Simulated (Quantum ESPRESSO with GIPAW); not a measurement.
# Al4C3: NMR parameters from first principles

Aim: the magnetic shielding of every site in Al4C3.

Calculated with Quantum ESPRESSO with GIPAW 8.0dev (patched build); DFT, PBEsol, plane-wave PAW (pslibrary 1.0.0 recipes), scalar-relativistic, GIPAW; a patched development version of the program.

## Step 1: Set-up

Symmetry: R-3m, No. 166, trigonal system. The conventional cell has a = 3.329 Å, b = 3.329 Å, c = 24.980 Å, α = 90.00°, β = 90.00°, γ = 120.00°. Nearest to Al lie 4 C at 1.92 to 2.16 Å. Al has 4 C at 1.95 to 2.17 Å nearest. C has 6 Al at 2.16 Å nearest. Nearest to C lie 5 Al at 1.92 to 2.17 Å. Farther neighbours are not listed.

The cell is an entry of the Crystallography Open Database; it need not be the form that is stable at ambient conditions.

This structure had its atoms relaxed beforehand (DFT, PBEsol, plane-wave PAW (pslibrary 1.0.0 recipes), Quantum ESPRESSO with GIPAW), starting from the database entry, since shieldings follow bond lengths closely.

## Step 2: Ground state

First the ground state. The response equations take the occupied wavefunctions as exact, so conv_thr is set much tighter than for an energy. No empty states are asked for: the response is solved without them. The mesh has a spacing of 0.22 Å⁻¹ at most. The PAW files were made with ld1.x from the pslibrary 1.0.0 recipes, with GIPAW reconstruction switched on.

Contents of scf.in:

```
&control
  calculation = 'scf'
  prefix = 'x'
  outdir = './tmp/'
  pseudo_dir = './'
/
&system
  ibrav = 0
  nat = 7
  ntyp = 2
  ecutwfc = 55
  ecutrho = 330
  nbnd = 12
/
&electrons
  conv_thr = 1.0d-10
  mixing_beta = 0.7
  electron_maxstep = 100
/
ATOMIC_SPECIES
  Al 26.982 Al.pbesol-n-kjpaw_psl.1.0.0-gipaw.UPF
  C 12.011 C.pbesol-n-kjpaw_psl.1.0.0-gipaw.UPF
CELL_PARAMETERS angstrom
  1.66450000 0.96099952 8.32666667
  -1.66450000 0.96099952 8.32666667
  0.00000000 -1.92199905 8.32666667
ATOMIC_POSITIONS crystal
  Al 0.70650358 0.70650358 0.70650358
  Al 0.29349642 0.29349642 0.29349642
  Al 0.87005958 0.87005958 0.87005958
  Al 0.12994042 0.12994042 0.12994042
  C -0.00000000 0.00000000 0.00000000
  C 0.78330344 0.78330344 0.78330344
  C 0.21669656 0.21669656 0.21669656
K_POINTS automatic
  10 10 10 0 0 0
```

Command:

```bash
$ mpirun -np 4 pw.x -nk 4 -in scf.in > scf.out
```

Output:

```text
using ibrav=0 with symmetry is DISCOURAGED, use correct ibrav instead

     bravais-lattice index     =            0
     lattice parameter (alat)  =      16.1489  a.u.
     unit-cell volume          =     539.2945 (a.u.)^3
     number of atoms/cell      =            7
     number of atomic types    =            2
     number of electrons       =        24.00
     number of Kohn-Sham states=           12
     kinetic-energy cutoff     =      55.0000  Ry
     charge density cutoff     =     330.0000  Ry
     scf convergence threshold =      1.0E-10
     mixing beta               =       0.7000
     number of iterations used =            8  plain     mixing
     Exchange-correlation= SLA-PW-PSX-PSC
                           (   1   4  10   8   0   0   0)
[...]
Al                3.00    26.98200     Al( 1.00)
     C                 4.00    12.01100     C ( 1.00)

     12 Sym. Ops., with inversion, found
[...]
number of k points=   116

     Number of k-points >= 100: set verbosity='high' to print them.

     Dense  grid:    54607 G-vectors     FFT dimensions: (  96,  96,  96)

     Smooth grid:    29763 G-vectors     FFT dimensions: (  80,  80,  80)

     Check: negative core charge=   -0.000002

     Initial potential from superposition of free atoms

     starting charge      23.9911, renormalised to      24.0000
     Starting wfcs are   28 randomized atomic wfcs

     Self-consistent Calculation

     iteration #  1     ecut=    55.00 Ry     beta= 0.70
     Davidson diagonalization with overlap
     ethr =  1.00E-02,  avg # of iterations =  2.0

     total energy              =    -207.65266580 Ry
     estimated scf accuracy    <       1.82818007 Ry

     iteration #  2     ecut=    55.00 Ry     beta= 0.70
     Davidson diagonalization with overlap
     ethr =  7.62E-03,  avg # of iterations =  3.3

     total energy              =    -208.23211320 Ry
     estimated scf accuracy    <       1.23135832 Ry

     iteration #  3     ecut=    55.00 Ry     beta= 0.70
     Davidson diagonalization with overlap
     ethr =  5.13E-03,  avg # of iterations =  2.6

     total energy              =    -208.41776206 Ry
     estimated scf accuracy    <       0.11676820 Ry

[...]
total energy              =    -208.45774195 Ry
[...]
iteration # 25     ecut=    55.00 Ry     beta= 0.70
     Davidson diagonalization with overlap
     ethr =  6.58E-13,  avg # of iterations =  3.9

     total energy              =    -208.45774195 Ry
     estimated scf accuracy    <          2.1E-10 Ry

     iteration # 26     ecut=    55.00 Ry     beta= 0.70
     Davidson diagonalization with overlap
     ethr =  6.58E-13,  avg # of iterations =  1.9

     End of self-consistent calculation
     [one-electron energies left out]

!    total energy              =    -208.45774195 Ry
     total all-electron energy =     -2166.505724 Ry
     estimated scf accuracy    <          7.4E-11 Ry

     The total energy is the sum of the following terms:
     one-electron contribution =      12.60898213 Ry
     hartree contribution      =       8.53407081 Ry
     xc contribution           =     -24.46533062 Ry
     ewald contribution        =     -52.63770167 Ry
     one-center paw contrib.   =    -152.49776260 Ry

     convergence has been achieved in  26 iterations
[...]
JOB DONE.
```

Elapsed: 7.8 min, on 4 MPI ranks of Arm Neoverse V1, shared host; peak memory 1 GiB; 31 min of CPU time.

It converged in 26 cycles to an estimated accuracy of 7e-11 Ry, on 116 irreducible k-points.

## Step 3: Magnetic response

The job finds the current that a weak uniform field induces (applied as a long wave, q_gipaw) and the field that this current makes at each nucleus. On atoms with p or d valence electrons much of the paramagnetic part arises close to the nucleus, where the PAW partial waves rebuild the true states. pawproj makes the reconstruction use the PAW data sets' own projectors.

Contents of nmr.in:

```
&inputgipaw
  job = 'nmr'
  prefix = 'x'
  tmp_dir = './tmp/'
  restart_mode = 'from_scratch'
  verbosity = 'low'
  q_gipaw = 0.01
  spline_ps = .true.
  conv_threshold = 1.0d-11
  use_nmr_macroscopic_shape = .false.
  pawproj(1) = .true.
  pawproj(2) = .true.
/
```

Command:

```bash
$ mpirun -np 4 gipaw.x -in nmr.in > nmr.out
```

Output:

```text
[banner, memory and clock lines left out]
[a note of our patched build left out]

     Parallelizing q-star over 1 images

     IMPORTANT: XC functional enforced from input :
     Exchange-correlation= PBESOL
                           (   1   4  10   8   0   0   0)
     Any further DFT definition will be discarded
     Please, verify this is what you really want

     Check: negative core charge=   -0.000002
[...]
WARNING: some symmetry operations do not permute x, y and z, so the susceptibility and the shape term are
     wrong: all shieldings move alike (in wurtzite BN nosym gave 13 and 6 ppm more at 3 and 6 points an axis).
     Run pw.x with nosym, and raise the mesh until the susceptibility stays

     alpha_pv=     27.4500 eV

     spline_ps is .false., expect some extrapolation errors

     q-space interpolation up to    66.00 Rydberg

     GIPAW job: nmr
     NMR macroscopic correction: no
[...]
Computing the magnetic susceptibility     isolve=0    ethr=  0.1000E-10
     Starting from scratch
     k-point #    1 of   116      pool #  1    cpu time:       1.2
[...]
End of magnetic susceptibility calculation

     f-sum rule (1st term):
           -23.9822          0.0000         -0.0000
            -0.0000        -23.9822         -0.0000
            -0.0000         -0.0000        -23.9605

     f-sum rule (2nd term):
            -0.1256          0.0000         -0.0000
            -0.0000         -0.1256         -0.0000
             0.0000         -0.0000         -0.1249

     f-sum rule (should be   -24.0847):
           -24.1078          0.0000         -0.0000
            -0.0000        -24.1078         -0.0000
            -0.0000         -0.0000        -24.0853

[... susceptibilities left out ...]
     Contributions to the NMR chemical shifts: -------------------------------

     Macroscopic shape contribution in ppm:                    0.00
             0.0000          0.0000          0.0000
             0.0000          0.0000          0.0000
             0.0000          0.0000          0.0000

     Core contribution in ppm:

     Atom  1  Al  pos: ( -0.000000 -0.000000  2.065208)  core sigma:         765.91
     Atom  2  Al  pos: (  0.000000 -0.000000  0.857931)  core sigma:         765.91
     Atom  3  Al  pos: (  0.000000 -0.000000  2.543304)  core sigma:         765.91
     Atom  4  Al  pos: (  0.000000 -0.000000  0.379834)  core sigma:         765.91
     Atom  5  C   pos: (  0.000000  0.000000  0.000000)  core sigma:         199.99
     Atom  6  C   pos: (  0.000000 -0.000000  2.289704)  core sigma:         199.99
     Atom  7  C   pos: ( -0.000000 -0.000000  0.633434)  core sigma:         199.99

     Bare contribution in ppm:

     Atom  1  Al  pos: ( -0.000000 -0.000000  2.065208)  bare sigma:         -18.87
[...]
Atom  2  Al  pos: (  0.000000 -0.000000  0.857931)  bare sigma:         -18.87
[...]
Atom  3  Al  pos: (  0.000000 -0.000000  2.543304)  bare sigma:         -20.12
[...]
Atom  4  Al  pos: (  0.000000 -0.000000  0.379834)  bare sigma:         -20.12
[...]
Atom  5  C   pos: (  0.000000  0.000000  0.000000)  bare sigma:         -23.38
[...]
Atom  6  C   pos: (  0.000000 -0.000000  2.289704)  bare sigma:         -13.38
[...]
Atom  7  C   pos: ( -0.000000 -0.000000  0.633434)  bare sigma:         -13.38
[...]
Diamagnetic contribution in ppm:

     Atom  1  Al  pos: ( -0.000000 -0.000000  2.065208)  dia sigma:           2.28
[...]
Atom  2  Al  pos: (  0.000000 -0.000000  0.857931)  dia sigma:           2.28
[...]
Atom  3  Al  pos: (  0.000000 -0.000000  2.543304)  dia sigma:           2.56
[...]
Atom  4  Al  pos: (  0.000000 -0.000000  0.379834)  dia sigma:           2.56
[...]
Atom  5  C   pos: (  0.000000  0.000000  0.000000)  dia sigma:           4.33
[...]
Atom  6  C   pos: (  0.000000 -0.000000  2.289704)  dia sigma:           4.64
[...]
Atom  7  C   pos: ( -0.000000 -0.000000  0.633434)  dia sigma:           4.64
[...]
Paramagnetic contribution in ppm:

     Atom  1  Al  pos: ( -0.000000 -0.000000  2.065208)  para sigma:        -297.55
[...]
Atom  2  Al  pos: (  0.000000 -0.000000  0.857931)  para sigma:        -297.55
[...]
Atom  3  Al  pos: (  0.000000 -0.000000  2.543304)  para sigma:        -311.02
[...]
Atom  4  Al  pos: (  0.000000 -0.000000  0.379834)  para sigma:        -311.02
[...]
Atom  5  C   pos: (  0.000000  0.000000  0.000000)  para sigma:         -53.46
[...]
Atom  6  C   pos: (  0.000000 -0.000000  2.289704)  para sigma:         -47.27
[...]
Atom  7  C   pos: ( -0.000000 -0.000000  0.633434)  para sigma:         -47.27
[...]
Paramagnetic US occ-occ contribution in ppm:

     Atom  1  Al  pos: ( -0.000000 -0.000000  2.065208)  para_oo sigma:          -0.66
[...]
Atom  2  Al  pos: (  0.000000 -0.000000  0.857931)  para_oo sigma:          -0.66
[...]
Atom  3  Al  pos: (  0.000000 -0.000000  2.543304)  para_oo sigma:          -0.69
[...]
Atom  4  Al  pos: (  0.000000 -0.000000  0.379834)  para_oo sigma:          -0.69
[...]
Atom  5  C   pos: (  0.000000  0.000000  0.000000)  para_oo sigma:          -0.10
[...]
Atom  6  C   pos: (  0.000000 -0.000000  2.289704)  para_oo sigma:          -0.19
[...]
Atom  7  C   pos: ( -0.000000 -0.000000  0.633434)  para_oo sigma:          -0.19
[...]
Paramagnetic US L_R Q_R contribution in ppm:

     Atom  1  Al  pos: ( -0.000000 -0.000000  2.065208)  para_lq sigma:           4.98
[...]
Atom  2  Al  pos: (  0.000000 -0.000000  0.857931)  para_lq sigma:           4.98
[...]
Atom  3  Al  pos: (  0.000000 -0.000000  2.543304)  para_lq sigma:           5.80
[...]
Atom  4  Al  pos: (  0.000000 -0.000000  0.379834)  para_lq sigma:           5.80
[...]
Atom  5  C   pos: (  0.000000  0.000000  0.000000)  para_lq sigma:         -24.78
[...]
Atom  6  C   pos: (  0.000000 -0.000000  2.289704)  para_lq sigma:         -25.45
[...]
Atom  7  C   pos: ( -0.000000 -0.000000  0.633434)  para_lq sigma:         -25.45
[...]
Total NMR chemical shifts in ppm: ---------------------------------------
     (adopting the Simpson convention for anisotropy and asymmetry)-----------

     Atom  1  Al  pos: ( -0.000000 -0.000000  2.065208)  Total sigma:         456.09
           421.1535          0.0000          0.0000
            -0.0000        421.1535         -0.0000
            -0.0000         -0.0000        525.9682

     Al      1    anisotropy:    104.81    eta:    0.0000
[...]
Atom  2  Al  pos: (  0.000000 -0.000000  0.857931)  Total sigma:         456.09
[... its tensor is left out ...]
     Atom  3  Al  pos: (  0.000000 -0.000000  2.543304)  Total sigma:         442.45
           462.5047         -0.0000         -0.0000
             0.0000        462.5047         -0.0000
             0.0000         -0.0000        402.3512

     Al      3    anisotropy:    -60.15    eta:    0.0000
[...]
Atom  4  Al  pos: (  0.000000 -0.000000  0.379834)  Total sigma:         442.45
[... its tensor is left out ...]
     Atom  5  C   pos: (  0.000000  0.000000  0.000000)  Total sigma:         102.59
            90.3949         -0.0000         -0.0000
             0.0000         90.3949         -0.0000
            -0.0000         -0.0000        126.9797

     C       5    anisotropy:     36.58    eta:    0.0000
[...]
Atom  6  C   pos: (  0.000000 -0.000000  2.289704)  Total sigma:         118.34
           117.7545         -0.0000          0.0000
            -0.0000        117.7545         -0.0000
            -0.0000         -0.0000        119.5057

     C       6    anisotropy:      1.75    eta:    0.0000
[...]
Atom  7  C   pos: ( -0.000000 -0.000000  0.633434)  Total sigma:         118.34
[... its tensor is left out ...]
```

The job ended after 54 min (4 MPI ranks; peak memory 0.83 GiB).

The f-sum rule is met to 0.023 of 24.1 (0.10 %). Converged shieldings require that this miss be small, but a small miss does not prove them. gipaw.x warns that with these symmetry operations the susceptibility and the shape term are unreliable; the other terms are not touched.

From the symmetric part of each tensor, with principal values σ11 ≤ σ22 ≤ σ33: σ_iso is their mean, the span is σ33 − σ11 and the skew 3(σ_iso − σ22)/span. (gipaw.x prints an anisotropy in another convention.)

```csv
site,atom no.,atoms in cell,σ_iso (ppm),span (ppm),skew
Al(1),1,2,456.1,104.8,1.00
Al(2),3,2,442.5,60.2,-1.00
C(1),5,1,102.6,36.6,1.00
C(2),6,2,118.3,1.8,1.00
```

The macroscopic shape term is switched off. For a spherical sample the valence susceptibility of this run would add about 6 ppm to every site, a rough estimate, since the susceptibility converges slowly and lacks part of the PAW terms, above all in hexagonal and trigonal cells. Differences within the crystal don't depend on it, but shieldings of different compounds can't be compared to better than a few ppm without it.

An axis of order three or more runs through Al(1), Al(2), C(1) and C(2), so two principal values coincide and the skew is ±1. In this run the largest span is that of Al(1) (site symmetry 3m), with principal values 421.2, 421.2 and 526.0 ppm.

27Al also has a quadrupolar coupling here. It is not given: on PAW files the efg job of this gipaw.x leaves out the augmentation charge of neighbouring atoms and can miss by tens of per cent.

## Step 4: NMR parameters by site

A shielding is counted from the bare nucleus and a shift from a reference compound, with the opposite sign. A fitted line does better than one reference, as its slope takes up part of the functional's error.

Reference lines, from the same functional and files: 27Al bound to N, or without O or F neighbours: δ = (541.4 − σ) / 0.839, zero at aqueous Al3+, fitted to 4 measured values, from AlCl3, AlN, AlP and KAlH4, with a scatter of 2.1 ppm r.m.s., with σ taken with the shape term of a sphere (6.2 ppm here); 13C: δ = (162.2 − σ), zero at TMS, fitted to 5 measured values, from C, Li2CO3, MgCO3, Na2CO3 and SiC, with a scatter of 0.85 ppm r.m.s., on σ without the shape term. Kinds of site that fitted badly were split off after the misses were seen, so the scatter is that of the points kept.

Covalently bonded atoms count as neighbours within 1.18 times the sum of their radii. Otherwise a cation's neighbours lie within 1.2 times its shortest bond (1.3 for large cations, each anion's radius taken off where they differ), and an anion's are the cations that count it.

```csv
site,atom no.,atoms in cell,surroundings,bonds (Å),δ_iso (ppm)
Al(1),1,2,AlC4,1.92 to 2.16,94.3
Al(2),3,2,AlC4,1.95 to 2.17,110.6
C(1),5,1,CAl6,2.164,59.7
C(2),6,2,CAl5,1.92 to 2.17,43.9
```

The 2 Al sites spread over 13.6 ppm in shielding, from Al(2) (least shielded) to Al(1). By surroundings the C shifts are 5-coordinate: 43.9; 6-coordinate: 59.7 ppm.

Simulated spectrum: 13C MAS at 15 kHz, 9.4 T (100.7 MHz), lines broadened by 0.8 ppm; rigid lattice, with dipolar and J couplings left out. Its lines over 1.5 % of the strongest:

```csv
δ (ppm),area
59.7,0.50
43.9,1.00
```

At this broadening the 2 isotropic lines are resolved.

## Step 5: Summary of results

```
27Al shift : 110.6, 94.3 ppm
13C shift  : 59.7, 43.9 ppm
```

**Reading.** 27Al has 2 sites, in the ratio 1:1: Al(2) (AlC4) at a shift of 110.6 and Al(1) (AlC4) at a shift of 94.3 ppm. 13C has 2 sites, in the ratio 1:2: C(1) (CAl6) at a shift of 59.7 and C(2) (CAl5) at a shift of 43.9 ppm. No sound run at another cutoff or mesh is at hand, so convergence rests on the f-sum rule and on experience with these files. This build of gipaw.x prints that it is not audited and that its numbers are no references by themselves. It also reports spline_ps as false although the input sets it; why was not traced. The sphere term behind these shifts is unreliable in hexagonal and trigonal cells, by up to a few ppm.

[Banner, clock, file and message-heading lines were taken out of the pw.x and gipaw.x logs.]

[Logs are printed without paths, hosts, clocks, repeated set-up lines and the standing remarks that a program may print on its own settings, such as how far it seeks lower states.]

[Hosts, paths, dates, database ids (printed as entryN), source tags and the programs' standing remarks are cut or masked in the printed files.]

[Where no reference line passes its bar on scatter, no shift is given, so a measured shift of this compound may stand uncompared.]
